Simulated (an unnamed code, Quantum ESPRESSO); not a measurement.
# CaF2 (Fluorite): third-order response, part 2 of 3

Which lines does CaF2 (Fluorite) show in Raman and infrared spectra?

Quantum ESPRESSO 8.0 development, patched; DFT LDA, scalar-relativistic, plane waves, PseudoDojo norm-conserving pseudopotentials.

So far. Step 2 (A first look): A gap of 6.9 eV opens on this mesh, so the crystal is taken as an insulator; the start stands at -6.7 GPa. Step 4 (Self-consistent run for the response): The cell stands at -0.011 GPa, close enough for phonons. The relaxed cell has a = 5.320 Å (conventional setting).

### 5. Linear response at Γ

At q = 0 one unit cell holds all displacements; symmetry groups them into irreducible representations that are solved one by one. The response to a field gives ε∞ and the Born charges, which polar modes need. Third-order response adds the Raman tensors.

Contents of ph.in:

```
phonons
&INPUTPH
  prefix = 'x'
  outdir = './tmp'
  fildyn = 'g.dyn'
  tr2_ph = 1.0d-18
  epsil  = .true.
  lraman = .true.
  elop   = .true.
/
0.000000000000 0.000000000000 0.000000000000
```

Run with:

```sh
> OMP_NUM_THREADS=1 mpirun -n 2 ph.x -nk 2 -in ph.in > ph.out
```

Output:

```text
[banners, grids, parts of the stress and lines that vanish by symmetry left out]
[banner, memory and clock lines left out]
Program PHONON v.8.0dev

[...]
(   1q-points):
[...]
Exchange-correlation= PW
                           (   1   4   0   0   0   0   0)
[...]
kinetic-energy cut-off    =      84.0000  Ry
     charge density cut-off    =     336.0000  Ry
     convergence threshold     =      1.0E-18
[...]
Exchange-correlation= PW
                           (   1   4   0   0   0   0   0)
[...]
q = (   0.0000000   0.0000000   0.0000000 )
     49 Sym.Ops. (with q -> -q+G )
     G cutoff =  430.1693  (  26469 G-vectors)     FFT grid: ( 45, 45, 45)
     number of k points=    29
[...]
Mode symmetry, O_h (m-3m)  point group:
[...]
Dielectric constant
[...]
End of electric fields calculation
          Dielectric constant in cartesian axis
          (       2.364848774       0.000000000       0.000000000 )
          (       0.000000000       2.364848774      -0.000000000 )
          (       0.000000000      -0.000000000       2.364848774 )
          Effective charges (d Force / dE) in cartesian axis without acoustic sum rule applied (asr)
           atom    1  Ca    Mean Z*:        2.38209
      Ex  (        2.38209        0.00000       -0.00000 )
      Ey  (        0.00000        2.38209        0.00000 )
      Ez  (       -0.00000        0.00000        2.38209 )
           atom    2  F     Mean Z*:       -1.19098
      Ex  (       -1.19098        0.00000       -0.00000 )
      Ey  (        0.00000       -1.19098        0.00000 )
      Ez  (       -0.00000        0.00000       -1.19098 )
           atom    3  F     Mean Z*:       -1.19098
      Ex  (       -1.19098        0.00000       -0.00000 )
      Ey  (        0.00000       -1.19098        0.00000 )
      Ez  (       -0.00000        0.00000       -1.19098 )
          Effective charges Sum: Mean:        0.00014
[...]
Effective charges (d Force / dE) in cartesian axis with asr applied:
           atom    1  Ca    Mean Z*:        2.38204
[...]
atom    2  F     Mean Z*:       -1.19102
[...]
atom    3  F     Mean Z*:       -1.19102
[...]
Dielectric constant from finite-differences
          (       2.364837888      -0.000000000      -0.000000000 )
          (      -0.000000000       2.364837888       0.000000000 )
          (      -0.000000000       0.000000000       2.364837888 )
[...]
(      -0.000000000       0.000000000      -0.000000000 )
          (      -0.000000000       0.000000000      -0.000000000 )
          (       0.000000000       0.000000000      -0.000000000 )
          (      -0.000000000      -0.000000000       0.000000000 )
          (      -0.000000000       0.000000000      -0.000000000 )
          (       0.000000000       0.000000000       0.000000000 )
          (      -0.000000000       0.000000000      -0.000000000 )
          (      -0.000000000       0.000000000      -0.000000000 )
[...]
(       0.000000000       0.000000000      -0.000000000 )
          (       0.115719130      -0.000000000       0.000000000 )
          (      -0.000000000       0.115719130       0.000000000 )
          (       0.115719130       0.000000000      -0.000000000 )
          (       0.000000000      -0.000000000      -0.000000000 )
[...]
Representation #   1 modes #   1   2   3
[...]
End of self-consistent calculation
     Convergence has been achieved
     Representation #   2 modes #   4   5   6
[...]
End of self-consistent calculation
     Convergence has been achieved
     Representation #   3 modes #   7   8   9
[...]
End of self-consistent calculation
     Convergence has been achieved
[...]
Dielectric constant in cartesian axis
          (       2.364848774       0.000000000       0.000000000 )
          (       0.000000000       2.364848774      -0.000000000 )
          (       0.000000000      -0.000000000       2.364848774 )
          Effective charges (d Force / dE) in cartesian axis without acoustic sum rule applied (asr)
           atom    1  Ca    Mean Z*:        2.38209
      Ex  (        2.38209        0.00000       -0.00000 )
      Ey  (        0.00000        2.38209        0.00000 )
      Ez  (       -0.00000        0.00000        2.38209 )
           atom    2  F     Mean Z*:       -1.19098
      Ex  (       -1.19098        0.00000       -0.00000 )
      Ey  (        0.00000       -1.19098        0.00000 )
      Ez  (       -0.00000        0.00000       -1.19098 )
           atom    3  F     Mean Z*:       -1.19098
      Ex  (       -1.19098        0.00000       -0.00000 )
      Ey  (        0.00000       -1.19098        0.00000 )
      Ez  (       -0.00000        0.00000       -1.19098 )
          Effective charges Sum: Mean:        0.00014
[...]
Effective charges (d Force / dE) in cartesian axis with asr applied:
           atom    1  Ca    Mean Z*:        2.38204
[...]
atom    2  F     Mean Z*:       -1.19102
[...]
atom    3  F     Mean Z*:       -1.19102
[...]
q = (    0.000000000   0.000000000   0.000000000 )
[...]
freq (    1) =      -0.051570 [THz] =      -1.720184 [cm-1]
     freq (    2) =      -0.051570 [THz] =      -1.720184 [cm-1]
     freq (    3) =      -0.051570 [THz] =      -1.720184 [cm-1]
     freq (    4) =       8.358751 [THz] =     278.817929 [cm-1]
     freq (    5) =       8.358751 [THz] =     278.817929 [cm-1]
     freq (    6) =       8.358751 [THz] =     278.817929 [cm-1]
     freq (    7) =      10.180156 [THz] =     339.573447 [cm-1]
     freq (    8) =      10.180156 [THz] =     339.573447 [cm-1]
     freq (    9) =      10.180156 [THz] =     339.573447 [cm-1]
[...]
Mode symmetry, O_h (m-3m)  point group:
     freq (   1-   3) =         -1.7  [cm-1]   --> T_1u G_15  G_4- I
     freq (   4-   6) =        278.8  [cm-1]   --> T_1u G_15  G_4- I
     freq (   7-   9) =        339.6  [cm-1]   --> T_2g G_25' G_5+ R
```

Read from the output:

- miss of the charge sum rule: 1.30e-4 e
- largest acoustic frequency at the zone centre before the sum rule: -1.72 cm⁻¹
- highest optical zone-centre mode (no LO-TO term): 339.6 cm⁻¹
- lowest optical zone-centre mode: 278.8 cm⁻¹
- mean high-frequency dielectric constant: 2.365
- largest Born charge in size (third of the trace): 2.382 e

Born charge (rows field, columns displacement), before the sum rule (e), principal values of the symmetric part by kind of site:

| atom | atoms with these values | low | middle | high | mean |
| --- | --- | --- | --- | --- | --- |
| Ca1 | 1 | 2.38 | 2.38 | 2.38 | 2.38 |
| F2 | 2 | -1.19 | -1.19 | -1.19 | -1.19 |

In full for Ca1:

```
2.38 0.00 0.00
0.00 2.38 0.00
0.00 0.00 2.38
```

High-frequency dielectric tensor:

```
2.36 0.00 0.00
0.00 2.36 0.00
0.00 0.00 2.36
```

The acoustic modes at Γ come out as far as 1.7 cm⁻¹ from zero, where they should vanish, a small numerical error; the Born charges miss their sum rule by 1.3e-4 e, which is good.

### 6. Modes with the sum rule

A rigid shift of the crystal must cost nothing, but grids and finite bases break this; the acoustic sum rule is imposed before the matrix is diagonalised again. With Born charges the intensities follow, and the static dielectric tensor.

Contents of dynmat.in:

```
&INPUT
  fildyn = 'g.dyn'
  asr    = 'simple'
  fileig = 'dynmat.eig'
  lperm  = .true.
/
```

Run with:

```sh
> dynmat.x -in dynmat.in > dynmat.out
```

Output:

```text
[banner, memory and clock lines left out]
Program DYNMAT v.8.0dev

     Reading Dynamical Matrix from file g.dyn
     ...Force constants read
     ...epsilon and Z* read
     ...Raman cross sections read
     A direction for q was not specified:TO-LO splitting will be absent

     Polarizability (A^3 units)
     multiply by 0.687309 for Clausius-Mossotti correction (not under assume_isolated = 'mt')
         4.089337    0.000000    0.000000
         0.000000    4.089337   -0.000000
         0.000000   -0.000000    4.089337

     IR activities are in (D/A)^2/amu units
     Raman activities are in A^4/amu units
     multiply Raman by 0.223156 for Clausius-Mossotti correction (not under assume_isolated = 'mt')

# mode   [cm-1]    [THz]      IR          Raman   depol.fact
    1     -0.00   -0.0000    0.0000         0.0000    0.3553
    2     -0.00   -0.0000    0.0000         0.0000    0.7338
    3      0.00    0.0000    0.0000         0.0000    0.5057
    4    278.82    8.3589    6.7116         0.0000    0.5580
    5    278.82    8.3589    6.7116         0.0000    0.4815
    6    278.82    8.3589    6.7116         0.0000    0.5530
    7    339.58   10.1804    0.0000         0.9490    0.7500
    8    339.58   10.1804    0.0000         0.9490    0.7500
    9    339.58   10.1804    0.0000         0.9490    0.7500

Electronic dielectric permittivity tensor (relative, adimensional)
         2.364849    0.000000    0.000000
         0.000000    2.364849   -0.000000
         0.000000   -0.000000    2.364849

 ... with zone-center polar mode contributions
         7.255212    0.000000    0.000000
         0.000000    7.255212   -0.000000
         0.000000   -0.000000    7.255212

)
 **************************************************************************
```

Numbers from this step:

```
mean static dielectric constant : 7.255
```

Unit eigenvectors of the mass-weighted matrix after the sum rule; no LO-TO term. Modes at Γ, with each element's share of the kinetic energy:

| mode | frequency (cm⁻¹) | symmetry | Ca % | F % |
| --- | --- | --- | --- | --- |
| 1 | 0.0 | acoustic | 51 | 49 |
| 2 | 0.0 | acoustic | 51 | 49 |
| 3 | 0.0 | acoustic | 51 | 49 |
| 4 | 278.8 | T1u | 49 | 51 |
| 5 | 278.8 | T1u | 49 | 51 |
| 6 | 278.8 | T1u | 49 | 51 |
| 7 | 339.6 | T2g | 0 | 100 |
| 8 | 339.6 | T2g | 0 | 100 |
| 9 | 339.6 | T2g | 0 | 100 |

Displacements in mode 6 (278.8 cm⁻¹), the largest set to 1:
```
Ca1 -0.07 -0.07  0.95
F2   0.07  0.07 -1.00
F3   0.07  0.07 -1.00
```

Displacements in mode 8 (339.6 cm⁻¹), the largest set to 1:
```
Ca1  0.00  0.00  0.00
F2   1.00 -0.51  0.00
F3  -1.00  0.51  0.00
```

Degenerate modes summed, no LO-TO term. Lines of the infrared spectrum (strongest = 100):

| position (cm⁻¹) | lines merged | label | IR intensity, relative |
| --- | --- | --- | --- |
| 279 | 3 | T1u | 100 |
| 340 | 3 | T2g | 0.0 |

Degenerate modes summed. Raman lines, with heights relative to the strongest:

| position (cm⁻¹) | lines merged | label | Raman activity, relative |
| --- | --- | --- | --- |
| 279 | 3 | T1u | 0.0 |
| 340 | 3 | T2g | 100 |

Static dielectric tensor (ions relaxed, fixed cell):

```
7.26 0.00 0.00
0.00 7.26 0.00
0.00 0.00 7.26
```

The rule moves no optical mode by more than 0.1 cm⁻¹.

### 7. Sum rules set otherwise: a sum rule for molecules or wires on a crystal

This rule also removes rotations, which suits wires and not a crystal; it is tried to see the harm.

Contents of dynmat.in:

```
&INPUT
  fildyn = 'g.dyn'
  asr    = 'one-dim'
  fileig = 'dynmat.eig'
  lperm  = .true.
/
```

Run with:

```sh
> dynmat.x -in dynmat.in > dynmat.out
```

Output:

```text
[banner, memory and clock lines left out]
Program DYNMAT v.8.0dev

     Reading Dynamical Matrix from file g.dyn
     ...Force constants read
     ...epsilon and Z* read
     ...Raman cross sections read
asr rotation axis in 1D system=    3
     For the rotational sum rules    1 atoms are taken in another cell, next to their neighbours
     Acoustic Sum Rule: || Z*(ASR) - Z*(orig)|| =    1.353802E-04
     Acoustic Sum Rule: ||dyn(ASR) - dyn(orig)||=    1.658082E-01
     Message from routine dynmat:
     WARNING: the charges keep any dipole. Ignore the strengths of the modes set to zero; with q typed a rigid rotation may get a frequency
     A direction for q was not specified:TO-LO splitting will be absent

     Polarizability (A^3 units)
     multiply by 0.687309 for Clausius-Mossotti correction (not under assume_isolated = 'mt')
         4.089337    0.000000    0.000000
         0.000000    4.089337   -0.000000
         0.000000   -0.000000    4.089337

     IR activities are in (D/A)^2/amu units
     Raman activities are in A^4/amu units
     multiply Raman by 0.223156 for Clausius-Mossotti correction (not under assume_isolated = 'mt')

# mode   [cm-1]    [THz]      IR          Raman   depol.fact
    1     -0.00   -0.0000    0.0000         0.2459    0.7500
    2      0.00    0.0000    0.0000         0.0003    0.7500
    3      0.00    0.0000    0.0000         0.3110    0.7500
    4      0.00    0.0000    0.0000         0.3918    0.7500
    5    278.82    8.3589    6.7116         0.0000    0.7500
    6    278.82    8.3589    6.7116         0.0000    0.7500
    7    278.82    8.3589    6.7116         0.0000    0.7500
    8    339.57   10.1802    0.0000         0.9490    0.7500
    9    339.57   10.1802    0.0000         0.9490    0.7500

Electronic dielectric permittivity tensor (relative, adimensional)
         2.364849    0.000000    0.000000
         0.000000    2.364849   -0.000000
         0.000000   -0.000000    2.364849

 ... with zone-center polar mode contributions
         7.255276   -0.000000    0.000000
        -0.000000    7.255276    0.000000
         0.000000    0.000000    7.255276
```

The program raised no error, yet the settings are not those of a careful run.

The fault: a sum rule for molecules or wires on a crystal; 1 optical mode is projected out to zero frequency, as if it were a rotation.

For a crystal the rule has to be 'simple' or 'crystal'.

Zone-centre frequencies as printed; negative means imaginary. Modes:

| mode | frequency (cm⁻¹) |
| --- | --- |
| 1 | 0 |
| 2 | 0 |
| 3 | 0 |
| 4 | 0 |
| 5 | 278.8 |
| 6 | 278.8 |
| 7 | 278.8 |
| 8 | 339.6 |
| 9 | 339.6 |

### 8. Sum rules set otherwise (asr crystal)

The rule can be imposed in more than one way; the choices should agree where the raw error is small.

Contents of dynmat.in:

```
&INPUT
  fildyn = 'g.dyn'
  asr    = 'crystal'
  fileig = 'dynmat.eig'
  lperm  = .true.
/
```

Run with:

```sh
> dynmat.x -in dynmat.in > dynmat.out
```

Output:

```text
[banner, memory and clock lines left out]
Program DYNMAT v.8.0dev

     Reading Dynamical Matrix from file g.dyn
     ...Force constants read
     ...epsilon and Z* read
     ...Raman cross sections read
     Acoustic Sum Rule: || Z*(ASR) - Z*(orig)|| =    1.353802E-04
     Acoustic Sum Rule: ||dyn(ASR) - dyn(orig)||=    1.602481E-05
     A direction for q was not specified:TO-LO splitting will be absent

     Polarizability (A^3 units)
     multiply by 0.687309 for Clausius-Mossotti correction (not under assume_isolated = 'mt')
         4.089337    0.000000    0.000000
         0.000000    4.089337   -0.000000
         0.000000   -0.000000    4.089337

     IR activities are in (D/A)^2/amu units
     Raman activities are in A^4/amu units
     multiply Raman by 0.223156 for Clausius-Mossotti correction (not under assume_isolated = 'mt')

# mode   [cm-1]    [THz]      IR          Raman   depol.fact
    1     -0.00   -0.0000    0.0000         0.0000    0.6450
    2      0.00    0.0000    0.0000         0.0000    0.4840
    3      0.00    0.0000    0.0000         0.0000    0.3244
    4    278.82    8.3589    6.7116         0.0000    0.7109
    5    278.82    8.3589    6.7116         0.0000    0.5270
    6    278.82    8.3589    6.7116         0.0000    0.6834
    7    339.57   10.1802    0.0000         0.9490    0.7500
    8    339.57   10.1802    0.0000         0.9490    0.7500
    9    339.57   10.1802    0.0000         0.9490    0.7500

Electronic dielectric permittivity tensor (relative, adimensional)
         2.364849    0.000000    0.000000
         0.000000    2.364849   -0.000000
         0.000000   -0.000000    2.364849

 ... with zone-center polar mode contributions
         7.255276   -0.000000    0.000000
        -0.000000    7.255276   -0.000000
         0.000000   -0.000000    7.255276
```

Zone-centre frequencies as printed; negative means imaginary. Modes:

| mode | frequency (cm⁻¹) |
| --- | --- |
| 1 | 0 |
| 2 | 0 |
| 3 | 0 |
| 4 | 278.8 |
| 5 | 278.8 |
| 6 | 278.8 |
| 7 | 339.6 |
| 8 | 339.6 |
| 9 | 339.6 |

Against the first rule no mode moves by more than 0.1 cm⁻¹.

### 9. The LO-TO splitting (1 0 0)

A longitudinal polar mode sets up a macroscopic field that stiffens it; the term hangs on the direction from which q goes to zero.

Contents of dynmat.in:

```
&INPUT
  fildyn = 'g.dyn'
  asr    = 'simple'
  fileig = 'dynmat.eig'
  q(1)   = 1.0
  q(2)   = 0.0
  q(3)   = 0.0
/
```

Run with:

```sh
> dynmat.x -in dynmat.in > dynmat.out
```

Output:

```text
[banner, memory and clock lines left out]
Program DYNMAT v.8.0dev

     Reading Dynamical Matrix from file g.dyn
     ...Force constants read
     ...epsilon and Z* read
     ...Raman cross sections read

     Polarizability (A^3 units)
     multiply by 0.687309 for Clausius-Mossotti correction (not under assume_isolated = 'mt')
         4.089337    0.000000    0.000000
         0.000000    4.089337   -0.000000
         0.000000   -0.000000    4.089337

     IR activities are in (D/A)^2/amu units
     Raman activities are in A^4/amu units
     multiply Raman by 0.223156 for Clausius-Mossotti correction (not under assume_isolated = 'mt')

# mode   [cm-1]    [THz]      IR          Raman   depol.fact
    1     -0.00   -0.0000    0.0000         0.0000    0.4571
    2      0.00    0.0000    0.0000         0.0000    0.4961
    3      0.00    0.0000    0.0000         0.0000    0.7343
    4    278.82    8.3589    6.7116         0.0000    0.4342
    5    278.82    8.3589    6.7116         0.0000    0.6197
    6    339.58   10.1804    0.0000         0.9490    0.7500
    7    339.58   10.1804    0.0000         0.9490    0.7500
    8    339.58   10.1804    0.0000         0.9490    0.7500
    9    488.37   14.6411    6.7116         0.0000    0.7433

[end of the log left out, with the tail of the file of modes that dynmat.x writes under the same name]
```

Read from the output:

| Property | Result |
| --- | --- |
| highest mode moved by the LO-TO term | 488.4 cm⁻¹ |

Zone-centre frequencies as printed; negative means imaginary. Modes:

| mode | frequency (cm⁻¹) |
| --- | --- |
| 1 | 0 |
| 2 | 0 |
| 3 | 0 |
| 4 | 278.8 |
| 5 | 278.8 |
| 6 | 339.6 |
| 7 | 339.6 |
| 8 | 339.6 |
| 9 | 488.4 |

The field moves one mode, from 279 to 488 cm⁻¹; the others stay.

(Part 2 of 3 ends here.)

[Host names and launcher messages were left out of these logs when they were recorded.]

[Logs are printed without paths, hosts, clocks, repeated set-up lines and the standing remarks that a program may print on its own settings, such as how far it seeks lower states.]

[Hosts, paths, dates, database ids (printed as entryN), source tags and the programs' standing remarks are cut or masked in the printed files.]
